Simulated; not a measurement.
# Ru_Mg in MgO (Fm-3m), charge 0

Wanted: the geometry of Ru_Mg at charge 0 in MgO (Fm-3m), and the states that it brings. We take a cell of 54 host atoms with 1 Mg taken out and 1 Ru put in.

Calculated with an electronic-structure code; plane-wave PAW DFT, r2SCAN; relaxation and single points of a defect supercell.

## (1) The starting structure

The cell holds 54 atoms: 26 Mg, 27 O and 1 Ru. Cell: a = 8.925 Å, b = 8.925 Å, c = 8.925 Å, α = 60.0°, β = 60.0°, γ = 60.0°. It derives from MgO (space group Fm-3m). Nearest the centre at fractional (0.667, 0.667, 0.333): Ru51 at 0.00 Å, O28 at 2.10 Å, O32 at 2.10 Å, O44 at 2.10 Å, O50 at 2.10 Å, O46 at 2.10 Å, O34 at 2.10 Å, Mg35 at 2.98 Å.

Known beforehand: the electronic dielectric constant, 3.24, and the static one, 10.37, from a response run on this crystal (DFPT, PBEsol) at that run's own cell.

The cell's shortest repeat is 8.9 Å.

The total moment is held at 2 μB.

## (2) Geometry, r2SCAN

Random displacements of about 0.05 Å break the site symmetry at the start, so that the relaxation can reach a distorted minimum if there is one. Forces are taken at one point at (¼, ¼, ¼). The moment is locked at 2 μB to get this spin state; other moments, where tried, are runs of their own.

The input, q0_M2.relax/input.yaml:

```yaml
crystal:
  lattice:
    - [0.0, 6.31124291, 6.31124291]
    - [6.31124291, 0.0, 6.31124291]
    - [6.31124291, 6.31124291, 0.0]
  atoms:
    - { symbol: Mg, position: [0.0, 0.0, 0.0] }
    - { symbol: O, position: [0.16666667, 0.16666667, 0.16666667] }
    - { symbol: Mg, position: [0.0, 0.0, 0.33333333] }
    - { symbol: O, position: [0.16666667, 0.16666667, 0.5] }
    - { symbol: Mg, position: [0.0, 0.0, 0.66666667] }
    - { symbol: O, position: [0.16666667, 0.16666667, 0.83333333] }
    - { symbol: Mg, position: [0.0, 0.33333333, 0.0] }
    - { symbol: O, position: [0.16666667, 0.5, 0.16666667] }
    - { symbol: Mg, position: [0.0, 0.33333333, 0.33333333] }
    - { symbol: O, position: [0.16666667, 0.5, 0.5] }
    - { symbol: Mg, position: [0.0, 0.33333333, 0.66666667] }
    - { symbol: O, position: [0.16666667, 0.5, 0.83333333] }
    - { symbol: Mg, position: [0.0, 0.66666667, 0.0] }
    - { symbol: O, position: [0.16666667, 0.83333333, 0.16666667] }
    - { symbol: Mg, position: [0.0, 0.66666667, 0.33333333] }
    - { symbol: O, position: [0.16666667, 0.83333333, 0.5] }
    - { symbol: Mg, position: [0.0, 0.66666667, 0.66666667] }
    - { symbol: O, position: [0.16666667, 0.83333333, 0.83333333] }
    - { symbol: Mg, position: [0.33333333, 0.0, 0.0] }
    - { symbol: O, position: [0.5, 0.16666667, 0.16666667] }
    - { symbol: Mg, position: [0.33333333, 0.0, 0.33333333] }
    - { symbol: O, position: [0.5, 0.16666667, 0.5] }
    - { symbol: Mg, position: [0.33333333, 0.0, 0.66666667] }
    - { symbol: O, position: [0.5, 0.16666667, 0.83333333] }
    - { symbol: Mg, position: [0.33333333, 0.33333333, 0.0] }
    - { symbol: O, position: [0.5, 0.5, 0.16666667] }
    - { symbol: Mg, position: [0.33333333, 0.33333333, 0.33333333] }
    - { symbol: O, position: [0.5, 0.5, 0.5] }
    - { symbol: Mg, position: [0.33333333, 0.33333333, 0.66666667] }
    - { symbol: O, position: [0.5, 0.5, 0.83333333] }
    - { symbol: Mg, position: [0.33333333, 0.66666667, 0.0] }
    - { symbol: O, position: [0.5, 0.83333333, 0.16666667] }
    - { symbol: Mg, position: [0.33333333, 0.66666667, 0.33333333] }
    - { symbol: O, position: [0.5, 0.83333333, 0.5] }
    - { symbol: Mg, position: [0.33333333, 0.66666667, 0.66666667] }
    - { symbol: O, position: [0.5, 0.83333333, 0.83333333] }
    - { symbol: Mg, position: [0.66666667, 0.0, 0.0] }
    - { symbol: O, position: [0.83333333, 0.16666667, 0.16666667] }
    - { symbol: Mg, position: [0.66666667, 0.0, 0.33333333] }
    - { symbol: O, position: [0.83333333, 0.16666667, 0.5] }
    - { symbol: Mg, position: [0.66666667, 0.0, 0.66666667] }
    - { symbol: O, position: [0.83333333, 0.16666667, 0.83333333] }
    - { symbol: Mg, position: [0.66666667, 0.33333333, 0.0] }
    - { symbol: O, position: [0.83333333, 0.5, 0.16666667] }
    - { symbol: Mg, position: [0.66666667, 0.33333333, 0.33333333] }
    - { symbol: O, position: [0.83333333, 0.5, 0.5] }
    - { symbol: Mg, position: [0.66666667, 0.33333333, 0.66666667] }
    - { symbol: O, position: [0.83333333, 0.5, 0.83333333] }
    - { symbol: Mg, position: [0.66666667, 0.66666667, 0.0] }
    - { symbol: O, position: [0.83333333, 0.83333333, 0.16666667] }
    - { symbol: Ru, position: [0.66666667, 0.66666667, 0.33333333], spin: 2.0 }
    - { symbol: O, position: [0.83333333, 0.83333333, 0.5] }
    - { symbol: Mg, position: [0.66666667, 0.66666667, 0.66666667] }
    - { symbol: O, position: [0.83333333, 0.83333333, 0.83333333] }
  host:
    repeats: [3, 3, 3]
    atoms:
      - { symbol: Mg, position: [0.0, 0.0, 0.0] }
      - { symbol: O, position: [0.5, 0.5, 0.5] }
basis:
  ecutwfc: 500
  xc_grid: 2
hamiltonian:
  xc: r2scan
  pseudopotentials: { kind: paw, paw: { folder: soft_1 } }
kpoints:
  mp_grid: { grid: [1, 1, 1], shift: [0.25, 0.25, 0.25] }
magnetization:
  spin_polarized: true
  initial_magnetization: 2
  spin_locking: { lock_magnetization: hard }
scf:
  occupations: { method: fixed }
  max_iter: 80
output:
  forces: true
  charged_corrections:
    epsilon: 3.24
    static_epsilon: 10.37
    defect_position: [0.666667, 0.666667, 0.333333]
relax:
  f_tol: 0.02
  max_steps: 80
  random_displacement: { amplitude: 0.05, seed: 7938 }
checkpoint:
  write: "../q0_M2.relax.run"
  compress: false
  write_wavefunctions: true
  write_every: 100000
```

Command:

```sh
$ dft run input.yaml --threads 4 --pin off --max-ram 15073MiB --backend cpu --events-out ev --progress --plain --runs-dir out
```

Numbers of over 12 decimals in the logs are rounded to 6 here.

Output:

```text
[... repeated set-up lines and file paths are left out, and long positions are rounded to six places ...]
Warning: This run holds its total moment fixed (magnetization.spin_locking.lock_magnetization: hard) and mixes its density by anderson or broyden (scf.mixing.algorithm, typed or taken by auto). [...]
Engine: dft, aarch64-unknown-linux-gnu
Pseudopotentials: kind: paw
Pseudopotential: Mg, paw, valence charge 10, recommended cutoff 500 eV (meta_gga), soft_1/Mg.paw
Pseudopotential: O, paw, valence charge 6, recommended cutoff 500 eV (meta_gga), soft_1/O.paw
Pseudopotential: Ru, paw, valence charge 16, recommended cutoff 500 eV (meta_gga), soft_1/Ru.paw
Functional definition: r2SCAN
  parameter k0 = 0.174
  parameter k1 = 0.065
  parameter a1 = 4.9479
  exchange = r2scan_x(k0 = k0, k1 = k1, a1 = a1)
  correlation = r2scan_c
Crystal: 54 atoms, lattice volume = 502.776 Å³
Basis set: ecut = 500 eV, 12675 PW (Γ), exchange–correlation on 144×144×144 points (8 copies of the dense FFT grid, shifted against one another)
Bands: 274, of which v1, the nominal top of the filled ones, is band 219 counted from 1 (218 counted from 0)
Symmetry: 1 space group operations
k-points: 1
Non-local potential: Mg, projectors of the file, l = 0: 3, l = 1: 2, l = 2: 1
Non-local potential: O, projectors of the file, l = 0: 2, l = 1: 2, l = 2: 1
Non-local potential: Ru, projectors of the file, l = 0: 3, l = 1: 2, l = 2: 2, l = 3: 1
PAW form: soft (Blöchl's): semilocal exchange-correlation on the pseudo side does not see the compensation charge
PAW frozen core: Mg, regenerated for the run's functional (the file was generated under x = pbe(κ = 0.804, μ = 0.219515), c = pbe(β = 0.066725))
PAW frozen core: O, regenerated for the run's functional (the file was generated under x = pbe(κ = 0.804, μ = 0.219515), c = pbe(β = 0.066725))
PAW frozen core: Ru, regenerated for the run's functional (the file was generated under x = pbe(κ = 0.804, μ = 0.219515), c = pbe(β = 0.066725))
PAW one-centre angular grid: Mg, 302 points (default); XC on 224 Gauss nodes
PAW one-centre angular grid: O, 302 points (default); XC on 160 Gauss nodes
PAW one-centre angular grid: Ru, 590 points (default); XC on 160 Gauss nodes
Initial density: superposition of atomic densities (chi_scale 0.1, normalization cell, long waves kept (reshape's long-wave potential 0.27 eV rms))
Starting moments: Σ|m| = 2 μB on 1 of 54 sites
Initial wavefunctions: pseudopotential atomic-orbital guess
Functional: x = r2scan, c = r2scan; τ floored in thin density (d = 2e-4 eV/Å³)
SCF iter   1: F=—  HF=-71403.116125 eV  |F-HF|=—  |Δ(HF+E_count)|=         —  Δρ=5.10e-2 (↑5.10e-2 ↓4.60e-2)  dr2=5.99e1  dr2_τ=8.11e-1  dr2_m=5.60e-1  M=2.000 μB ∫|m|=2.148 μB  β_m=1.20  ethr=3.10e-3  ⟨swp⟩=5.0  Hψ=1584  notcnv=0  defer=98
preconditioner: auto → Resta (q_TF=auto, 2.666 Å⁻¹)  ε∞=3.2  [insulator: Δε(μ)=0.051 eV  Ē_g=16.577 eV  n_scr=168 (ndim 8)  ℏωp=24.6 eV  f_vac=0.000  ε∞_Penn≈3.2]
spin=Collinear: Resta preconditioning applied to the charge; magnetization (m = ρ↑ − ρ↓) channel mixes plain (no charge-response kernel on spin).
SCF iter   2: F=—  HF=-71404.061538 eV  |F-HF|=—  |Δ(HF+E_count)|=   9.45e-1  Δρ=3.31e-2 (↑3.26e-2 ↓3.31e-2)  dr2=1.09e1  dr2_τ=5.16e-1  dr2_m=6.30e-1  M=2.000 μB ∫|m|=2.113 μB  β_m=1.20  ethr=3.10e-3  ⟨swp⟩=3.5  Hψ=992  notcnv=0  defer=104  κ⁻¹=1.0e0(r=1)
SCF iter   3: F=—  HF=-71406.269527 eV  |F-HF|=—  |Δ(HF+E_count)|=    2.21e0  Δρ=2.26e-2 (↑2.25e-2 ↓2.26e-2)  dr2=5.81e0  dr2_τ=6.76e-2  dr2_m=7.94e-3  M=2.000 μB ∫|m|=2.131 μB  β_m=1.20  ethr=2.49e-3  ⟨swp⟩=3.0  Hψ=982  notcnv=0  defer=106  κ⁻¹=2.4e-2(r=2)
SCF iter   4: F=—  HF=-71408.762876 eV  |F-HF|=—  |Δ(HF+E_count)|=    2.49e0  Δρ=9.82e-3 (↑9.82e-3 ↓8.87e-3)  dr2=1.04e0  dr2_τ=2.02e-2  dr2_m=2.73e-2  M=2.000 μB ∫|m|=2.126 μB  β_m=1.20  ethr=1.33e-3  ⟨swp⟩=2.5  Hψ=980  notcnv=0  defer=104  κ⁻¹=8.6e-3(r=3)
SCF iter   5: F=—  HF=-71409.639522 eV  |F-HF|=—  |Δ(HF+E_count)|=   8.77e-1  Δρ=1.00e-2 (↑1.00e-2 ↓4.15e-3)  dr2=3.69e-1  dr2_τ=1.08e-2  dr2_m=7.45e-2  M=2.000 μB ∫|m|=2.111 μB  β_m=1.20  ethr=2.38e-4  ⟨swp⟩=2.5  Hψ=908  notcnv=0  defer=106  κ⁻¹=1.9e-3(r=4)
SCF iter   6: F=—  HF=-71409.684218 eV  |F-HF|=—  |Δ(HF+E_count)|=   4.47e-2  Δρ=1.02e-2 (↑1.02e-2 ↓4.11e-3)  dr2=3.82e-1  dr2_τ=9.62e-3  dr2_m=6.63e-2  M=2.000 μB ∫|m|=2.127 μB  β_m=1.20  ethr=8.43e-5  ⟨swp⟩=2.5  Hψ=841  notcnv=0  defer=106  κ⁻¹=1.6e-4(r=5)
SCF iter   7: F=—  HF=-71409.708805 eV  |F-HF|=—  |Δ(HF+E_count)|=   2.46e-2  Δρ=1.01e-2 (↑1.01e-2 ↓3.97e-3)  dr2=3.79e-1  dr2_τ=8.76e-3  dr2_m=6.08e-2  M=2.000 μB ∫|m|=2.142 μB  β_m=1.20  ethr=8.43e-5  ⟨swp⟩=2.0  Hψ=838  notcnv=0  defer=100  κ⁻¹=2.1e-5(r=6)
SCF iter   8: F=—  HF=-71409.718005 eV  |F-HF|=—  |Δ(HF+E_count)|=   9.20e-3  Δρ=6.75e-3 (↑6.75e-3 ↓3.52e-3)  dr2=2.27e-1  dr2_τ=4.29e-3  dr2_m=1.90e-2  M=2.000 μB ∫|m|=2.158 μB  β_m=1.20  ethr=8.43e-5  ⟨swp⟩=3.0  Hψ=980  notcnv=0  defer=106  κ⁻¹=1.7e-5(r=7)
SCF iter   9: F=—  HF=-71409.731097 eV  |F-HF|=—  |Δ(HF+E_count)|=   1.31e-2  Δρ=6.80e-3 (↑6.80e-3 ↓2.12e-3)  dr2=1.10e-1  dr2_τ=6.63e-3  dr2_m=6.04e-2  M=2.000 μB ∫|m|=2.166 μB  β_m=1.20  ethr=5.17e-5  ⟨swp⟩=3.0  Hψ=959  notcnv=0  defer=106  κ⁻¹=8.9e-6(r=8)
SCF iter  10: F=—  HF=-71409.753191 eV  |F-HF|=—  |Δ(HF+E_count)|=   2.21e-2  Δρ=4.23e-3 (↑4.23e-3 ↓1.55e-3)  dr2=3.90e-2  dr2_τ=2.85e-3  dr2_m=2.59e-2  M=2.000 μB ∫|m|=2.166 μB  β_m=1.20  ethr=2.52e-5  ⟨swp⟩=3.0  Hψ=980  notcnv=0  defer=106  κ⁻¹=1.2e-4(r=8)
SCF iter  11: F=—  HF=-71409.777554 eV  |F-HF|=—  |Δ(HF+E_count)|=   2.44e-2  Δρ=1.08e-3 (↑1.08e-3 ↓8.04e-4)  dr2=5.46e-3  dr2_τ=1.51e-4  dr2_m=1.13e-3  M=2.000 μB ∫|m|=2.154 μB  β_m=1.20  ethr=8.91e-6  ⟨swp⟩=3.0  Hψ=1038  notcnv=0  defer=106  κ⁻¹=1.3e-4(r=8)
SCF iter  12: F=—  HF=-71409.780269 eV  |F-HF|=—  |Δ(HF+E_count)|=   2.72e-3  Δρ=7.76e-4 (↑5.49e-4 ↓7.76e-4)  dr2=2.86e-3  dr2_τ=4.39e-5  dr2_m=2.14e-4  M=2.000 μB ∫|m|=2.157 μB  β_m=1.20  ethr=1.25e-6  ⟨swp⟩=2.0  Hψ=938  notcnv=0  defer=106  κ⁻¹=2.5e-4(r=8)
SCF iter  13: F=—  HF=-71409.781503 eV  |F-HF|=—  |Δ(HF+E_count)|=   1.23e-3  Δρ=6.58e-4 (↑5.12e-4 ↓6.58e-4)  dr2=2.15e-3  dr2_τ=2.30e-5  dr2_m=1.09e-4  M=2.000 μB ∫|m|=2.158 μB  β_m=1.20  ethr=6.53e-7  ⟨swp⟩=2.0  Hψ=837  notcnv=0  defer=106  κ⁻¹=1.1e-4(r=8)
SCF iter  14: F=—  HF=-71409.782336 eV  |F-HF|=—  |Δ(HF+E_count)|=   8.33e-4  Δρ=4.21e-4 (↑4.21e-4 ↓2.92e-4)  dr2=7.38e-4  dr2_τ=1.21e-5  dr2_m=8.26e-5  M=2.000 μB ∫|m|=2.158 μB  β_m=1.20  ethr=4.91e-7  ⟨swp⟩=3.0  Hψ=1031  notcnv=0  defer=106  κ⁻¹=6.0e-5(r=8)
[...]
relax step   6: F+E_penalty+E_count = -71411.09977075 eV  Δ(F+E_penalty+E_count) = -1.908e-3 eV  max|allowed force component| = 2.271e-2 eV/Å  Δτ_max = 0.0050 Å  (11 SCF iters, accepted)
relax step   7: F+E_penalty+E_count = -71411.05967027 eV  Δ(F+E_penalty+E_count) = +4.010e-2 eV  max|allowed force component| = 3.748e-1 eV/Å  Δτ_max = 0.0779 Å  (17 SCF iters, rejected (line search))
relax step   8: F+E_penalty+E_count = -71411.09995143 eV  Δ(F+E_penalty+E_count) = -1.807e-4 eV  max|allowed force component| = 2.658e-2 eV/Å  Δτ_max = 0.0068 Å  (16 SCF iters, accepted)
SCF iter   1: F=—  HF=-71411.099442 eV  |F-HF|=—  |Δ(HF+E_count)|=         —  Δρ=2.01e-4 (↑2.01e-4 ↓1.16e-4)  dr2=1.33e-4  dr2_τ=5.12e-4  dr2_m=4.26e-5  M=2.000 μB ∫|m|=2.125 μB  β_m=1.20  ethr=4.86e-7  ⟨swp⟩=4.0  Hψ=984  notcnv=0  defer=106
SCF iter   2: F=—  HF=-71411.099467 eV  |F-HF|=—  |Δ(HF+E_count)|=   2.47e-5  Δρ=1.54e-4 (↑1.54e-4 ↓9.43e-5)  dr2=1.11e-4  dr2_τ=3.04e-6  dr2_m=7.61e-6  M=2.000 μB ∫|m|=2.125 μB  β_m=1.20  ethr=3.03e-8  ⟨swp⟩=2.0  Hψ=977  notcnv=0  defer=106  κ⁻¹=1.0e0(r=1)
SCF iter   3: F=—  HF=-71411.099463 eV  |F-HF|=—  |Δ(HF+E_count)|=   4.64e-6  Δρ=9.91e-5 (↑9.91e-5 ↓8.55e-5)  dr2=6.41e-5  dr2_τ=1.24e-6  dr2_m=3.88e-7  M=2.000 μB ∫|m|=2.125 μB  β_m=1.20  ethr=2.52e-8  ⟨swp⟩=2.0  Hψ=832  notcnv=0  defer=102  κ⁻¹=2.4e-2(r=2)
SCF iter   4: F=—  HF=-71411.100093 eV  |F-HF|=—  |Δ(HF+E_count)|=   6.31e-4  Δρ=4.01e-5 (↑2.36e-5 ↓4.01e-5)  dr2=4.63e-6  dr2_τ=4.24e-7  dr2_m=2.83e-6  M=2.000 μB ∫|m|=2.125 μB  β_m=1.20  ethr=1.46e-8  ⟨swp⟩=2.0  Hψ=840  notcnv=0  defer=102  κ⁻¹=5.1e-3(r=3)
SCF iter   5: F=—  HF=-71411.100106 eV  |F-HF|=—  |Δ(HF+E_count)|=   1.32e-5  Δρ=1.96e-5 (↑1.96e-5 ↓1.31e-5)  dr2=2.25e-6  dr2_τ=6.21e-8  dr2_m=1.87e-7  M=2.000 μB ∫|m|=2.125 μB  β_m=1.20  ethr=1.06e-9  ⟨swp⟩=3.0  Hψ=908  notcnv=0  defer=102  κ⁻¹=6.7e-4(r=4)
SCF iter   6: F=—  HF=-71411.100107 eV  |F-HF|=—  |Δ(HF+E_count)|=   3.90e-7  Δρ=8.91e-6 (↑8.91e-6 ↓7.26e-6)  dr2=6.23e-7  dr2_τ=1.15e-8  dr2_m=1.29e-8  M=2.000 μB ∫|m|=2.125 μB  β_m=1.20  ethr=5.15e-10  ⟨swp⟩=2.0  Hψ=832  notcnv=0  defer=102  κ⁻¹=3.0e-4(r=5)
SCF iter   7: F=-71411.100107 eV  HF=-71411.100107 eV  |F-HF|=4.00e-8  |Δ(HF+E_count)|=   2.58e-7  Δρ=3.16e-6 (↑3.16e-6 ↓2.98e-6)  dr2=9.05e-8  dr2_τ=1.76e-9  dr2_m=6.87e-10  M=2.000 μB ∫|m|=2.125 μB  ethr=2.28e-11  ⟨swp⟩=2.0  Hψ=1834  notcnv=0
SCF 9 converged in 7 iterations: F = -71411.100107 eV  dr2 = 9.05e-8
relax step   9: F+E_penalty+E_count = -71411.10010698 eV  Δ(F+E_penalty+E_count) = -1.556e-4 eV  max|allowed force component| = 4.898e-3 eV/Å  Δτ_max = 0.0034 Å  (7 SCF iters, accepted)
NSCF: frozen V_eff on 1 k-points
the band table was solved once a step of the walk had ended and its energy, with any forces and stress, was formed, with the checks that follow a solve (2282 applications of the Hamiltonian). They found nothing against the state; [...]
iter 1 solved again at ethr=2.07e-11 eV; its pass at ethr=3.10e-3 eV (dr2=9.06e-8 eV) is discarded
SCF iter   1: F=—  HF=-71411.100107 eV  |F-HF|=—  |Δ(HF+E_count)|=         —  Δρ=3.16e-6 (↑3.16e-6 ↓2.98e-6)  dr2=9.05e-8  dr2_τ=1.76e-9  dr2_m=6.88e-10  M=2.000 μB ∫|m|=2.125 μB  β_m=1.20  ethr=2.07e-11  ⟨swp⟩=1.0  Hψ=1528  notcnv=0
SCF iter   2: F=-71411.100107 eV  HF=-71411.100107 eV  |F-HF|=2.91e-8  |Δ(HF+E_count)|=   2.32e-8  Δρ=2.19e-6 (↑2.17e-6 ↓2.19e-6)  dr2=4.72e-8  dr2_τ=8.77e-10  dr2_m=8.83e-11  M=2.000 μB ∫|m|=2.125 μB  ethr=2.07e-11  ⟨swp⟩=3.0  Hψ=1380  notcnv=0
SCF 10 converged in 2 iterations: F = -71411.100107 eV  dr2 = 4.72e-8
NSCF: frozen V_eff on 1 k-points
the band table was solved once a step of the walk had ended and its energy, with any forces and stress, was formed, with the checks that follow a solve (1596 applications of the Hamiltonian). They found nothing against the state; [...]
SCF converged after 2 iterations
Stability not checked: this state was not tested for a lower state beside it, because the mixer in use, unlike msr1, does not test its closes by its own steps (another_mixer; see scf.mixing.algorithm and scf.lower_state_search)
Magnetization: 2.0000 μB (220.0000 up, 218.0000 down)
Absolute magnetization: 2.1246 μB (∫|ρ↑−ρ↓|, with the PAW one-centre terms)
Spin contamination: 0.0082 ħ² per cell (⟨S²⟩ above its minimum at these occupations)
Per-site moments (μB) at R_I (Å): [(0.000159852, 0.856699), (0.00158807, 0.859917), (-1.1340454002159975e-5, 0.865312), [... 51 left out ...]
Free energy (F): -71411.100107 eV
Harris-Foulkes:  -71411.100107 eV  (|F-HF|=2.91e-8)
Internal energy: -71411.100107 eV  (E = F + TS)
E sigma→0 (E₀):  -71411.100107 eV
Fermi energy:    11.647619 (↑ 11.650896, ↓ 10.723350) eV
--- Per-component energies (eV) ---
  E_band       = -8230.213016
  E_kinetic    = 6998.462334
  E_local      = -45769.972879  (includes V_loc(G=0)·N_el)
  E_nonlocal   = 6887.284135
  E_hartree    = 15229.616988
  E_xc         = -2801.457760
  E_vxc        = -4037.579861  (∫ρ·V_xc dr)
  E_paw        = -15888.566360  (= ΣΔE_a)
  E_vpaw       = -3026.542077  (= ΣTr[D̂ρ^β])
  E_aug_tail   = 0.008431  (compensation charges beyond the density's cutoff)
  E_vtau       = 258.893349  (kinetic-family band-sum trace: ∫τ·v_τ [+ j·A + Jᵃ·Aᵃ] dr)
  E_ewald      = -36064.620224
  E_core_change = -1.854772  (= ΣΔE_core)
  E_smearing   = -0.000000  (= −TS)
  E_closure    = 0.000000  (closes the sum)
  Σ components = -71411.100107   (vs F -71411.100107, Δ=0.00e0)
--- Forces (eV/Å), atoms counted from 1 ---
  atom   1  Mg    -0.00120603     0.00088533    -0.00143153
  atom   2  O     -0.00217377     0.00020324    -0.00066423
  [... 25 atoms left out ...]
  atom  28  O     -0.00083736     0.00128601    -0.00219011
  [... 3 atoms left out ...]
  atom  32  O     -0.00005650     0.00285611    -0.00039612
  [... 1 atom left out ...]
  atom  34  O      0.00280742     0.00000021     0.00035384
  atom  35  Mg     0.00015488    -0.00171774     0.00031683
  [... 8 atoms left out ...]
  atom  44  O     -0.00159340     0.00052106    -0.00087369
  [... 1 atom left out ...]
  atom  46  O     -0.00099233    -0.00161447    -0.00034786
  atom  47  Mg     0.00108487     0.00062719     0.00090318
  [... 2 atoms left out ...]
  atom  50  O      0.00092063     0.00016390     0.00119526
  atom  51  Ru    -0.00157117     0.00019489     0.00054402
  [... 1 atom left out ...]
  atom  53  Mg    -0.00162169    -0.00077507    -0.00006474
  [... 1 atom left out ...]
  max |Σ_I F_I| component: 2.53e-2 eV/Å
--- Band table (eV) ---
  k-point 0 ↑: bands = ["-66.9189", "-66.9175", "-66.9119", "-66.9102", [... 266 left out ...] "21.6177", "21.7391", "21.7658", "21.8135"]
  k-point 0 ↓: bands = ["-66.9190", "-66.9176", "-66.9123", "-66.9106", [... 266 left out ...] "21.6865", "21.7840", "21.8146", "21.8391"]
--- Relaxed structure (9 steps of the walk, 8 accepted, 0 SCFs on fresh bases) ---
  F+E_penalty+E_count = -71411.10010698 eV   max|allowed force component| = 4.898e-3 eV/Å
  atoms:
    - { symbol: Mg, position: [-0.000456, -0.001672, 0.001216] }
    - { symbol: O, position: [0.164587, 0.168241, 0.166544] }
    [... 25 atoms left out ...]
    - { symbol: O, position: [0.500576, 0.499701, 0.500387] }
    [... 3 atoms left out ...]
    - { symbol: O, position: [0.484939, 0.847828, 0.151651] }
    [... 1 atom left out ...]
    - { symbol: O, position: [0.494286, 0.838204, 0.506426] }
    - { symbol: Mg, position: [0.333700, 0.667373, 0.667097] }
    [... 8 atoms left out ...]
    - { symbol: O, position: [0.839829, 0.493450, 0.161041] }
    [... 1 atom left out ...]
    - { symbol: O, position: [0.849162, 0.483851, 0.515786] }
    - { symbol: Mg, position: [0.671194, 0.330543, 0.669044] }
    [... 2 atoms left out ...]
    - { symbol: O, position: [0.833551, 0.831967, 0.167027] }
    - { symbol: Ru, position: [0.667046, 0.665846, 0.333719] }
    [... 1 atom left out ...]
    - { symbol: Mg, position: [0.669262, 0.663519, 0.667103] }
    [... 1 atom left out ...]
```

Run time: 6.4 min. Hardware: 4 threads of Arm Neoverse V2, shared host; peak memory 2.5 GiB.

The steps of the relaxation:

| step | energy less that of the first step (eV) | largest force component (eV/Å) |
| --- | --- | --- |
| 1 | 0.0000 | 3.5839 |
| 2 | -0.9261 | 1.1632 |
| 3 | -1.1822 | 1.2122 |
| 4 | -1.2955 | 0.3953 |
| 5 | -1.3153 | 0.0693 |
| 6 | -1.3172 | 0.0227 |
| 7 | -1.2771 | 0.3748 |
| 8 | -1.3173 | 0.0266 |
| 9 | -1.3175 | 0.0049 |

Relaxation step 7 was tried and not accepted.

The atoms that moved most (Å, from the sites as typed, ahead of the random displacement, the mean shift of all atoms taken out):

| atom | dx | dy | dz | length |
| --- | --- | --- | --- | --- |
| O32 | 0.000 | -0.195 | -0.001 | 0.195 |
| O46 | 0.001 | 0.195 | 0.001 | 0.195 |
| O34 | 0.074 | 0.000 | -0.002 | 0.074 |
| O44 | -0.074 | 0.001 | 0.003 | 0.074 |
| Mg19 | 0.000 | -0.058 | 0.000 | 0.058 |
| Mg11 | 0.000 | 0.058 | 0.000 | 0.058 |
| Mg37 | 0.000 | -0.039 | -0.014 | 0.041 |
| Mg47 | 0.000 | 0.039 | 0.014 | 0.041 |

The largest force component ends at 0.0049 eV/Å, within the tolerance of 0.02 eV/Å. The energy fell by 1.32 eV, counted from the randomly displaced start.

Neighbours of Ru51 at the end:

| atom | distance (Å) |
| --- | --- |
| O28 | 2.099 |
| O50 | 2.099 |
| O34 | 2.178 |
| O44 | 2.178 |
| O32 | 2.298 |
| O46 | 2.298 |
| Mg39 | 2.974 |
| Mg45 | 2.974 |
| Mg53 | 2.975 |
| Mg49 | 2.975 |
| Mg13 | 2.975 |
| Mg35 | 2.975 |
| Mg21 | 2.976 |
| Mg9 | 2.976 |
| Mg37 | 2.993 |
| Mg47 | 2.993 |

(Continued in part 2 of 2.)

[Logs are printed without paths, hosts, clocks, repeated set-up lines and the standing remarks that a program may print on its own settings, such as how far it seeks lower states.]

[Hosts, paths, dates, database ids (printed as entryN), source tags and the programs' standing remarks are cut or masked in the printed files.]

[A defect's name tells the site on which it was built; relaxed atoms can leave that site.]

[For some hosts the program warned that the k-mesh of the response run may be too coarse for force constants and the static dielectric constant; such warnings are not shown here.]
